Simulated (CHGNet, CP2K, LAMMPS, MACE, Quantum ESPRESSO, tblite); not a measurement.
# Bulk modulus two ways: amorphous 67HfO2-33GeO2 (mol %) (72 atoms), tblite GFN1-xTB

The cell holds 72 atoms (16 Hf, 8 Ge and 48 O). Recipe: 72 atoms (16 Zr, 8 Ge, 48 O) placed at random at 4.59 g/cm³, melted at 5000 K for 10 ps at fixed volume with the Morse and Coulomb pair potential with partial charges (Pedone, Malavasi, Menziani, Cormack and Segre, J. Phys. Chem. B 110, 11780 (2006)). Quenched from 5000 K to 300 K at 20 K/ps and fixed volume, held 10 ps at zero pressure, then minimised at fixed cell. Then Zr was replaced by Hf and the cell scaled by 1.008 (the potential has no terms for the new elements, so the cell is a start for a DFT relaxation). Then the atoms were relaxed with MACE MP-0b3 medium in the fixed cell.

Calculated with tblite 0.8.0: tblite GFN1-xTB, tight binding with its own dispersion term; k-points Γ. The cell is scaled evenly by ±3 % in volume, and MACE MP-0b3 medium relaxes the atoms at each volume before the single point.

| volume (Å³/atom) | energy less the middle row's (meV/atom) | pressure (GPa) |
| --- | --- | --- |
| 12.929 | -9.157 | -3.938 |
| 13.329 | 0.000 | -5.419 |
| 13.729 | 11.764 | -6.524 |

Task: Find the bulk modulus at the middle volume from the pressures and from the energies, and check the printed pressure against the slope of the energy (1 meV/Å³ = 0.16022 GPa).

Worked:

The step is h = 0.3999 Å³. From pressures: B = −V dP/dV = 13.329 × (-3.938 − (-6.524)) / (2 × 0.3999) = 43.1 GPa.

From energies: B = V d²E/dV² = 13.329 × (-9.157 + (11.764)) / 0.3999² = 217.3 meV/Å³ = 34.8 GPa.

Slope: P = −dE/dV = −(11.764 − (-9.157)) / (2 × 0.3999) = -26.2 meV/Å³ = -4.19 GPa, against -5.42 GPa printed.

The modulus from energies lies 19 % under that from pressures.

A central difference over ±3 % overstates P by about B(1 + B′)(0.03)²/6, some 0.03 GPa for B′ = 4, which is small against the gap found. The atoms follow MACE MP-0b3 medium, so this level's forces do work along the path, which enters the energies but not the printed pressures.

Limits: three points, a static cell at zero temperature, the cell shape held; the modulus is that at -5.4 GPa, not at zero pressure.

Measured cost of this study's runs, whether or not they are used above (Hf2GeO6, 72 atoms), on shared hosts:

| program | run | level | k-mesh | hardware | runs | wall time |
| --- | --- | --- | --- | --- | --- | --- |
| LAMMPS | preparing the cell | – | – | 1 thread of AMD EPYC 9R14 (Zen 4) | 1 | 36 s |

[Hosts, paths, dates, database ids (printed as entryN), source tags and the programs' standing remarks are cut or masked in the printed files.]

[This study's Quantum ESPRESSO runs used version 7.5.]
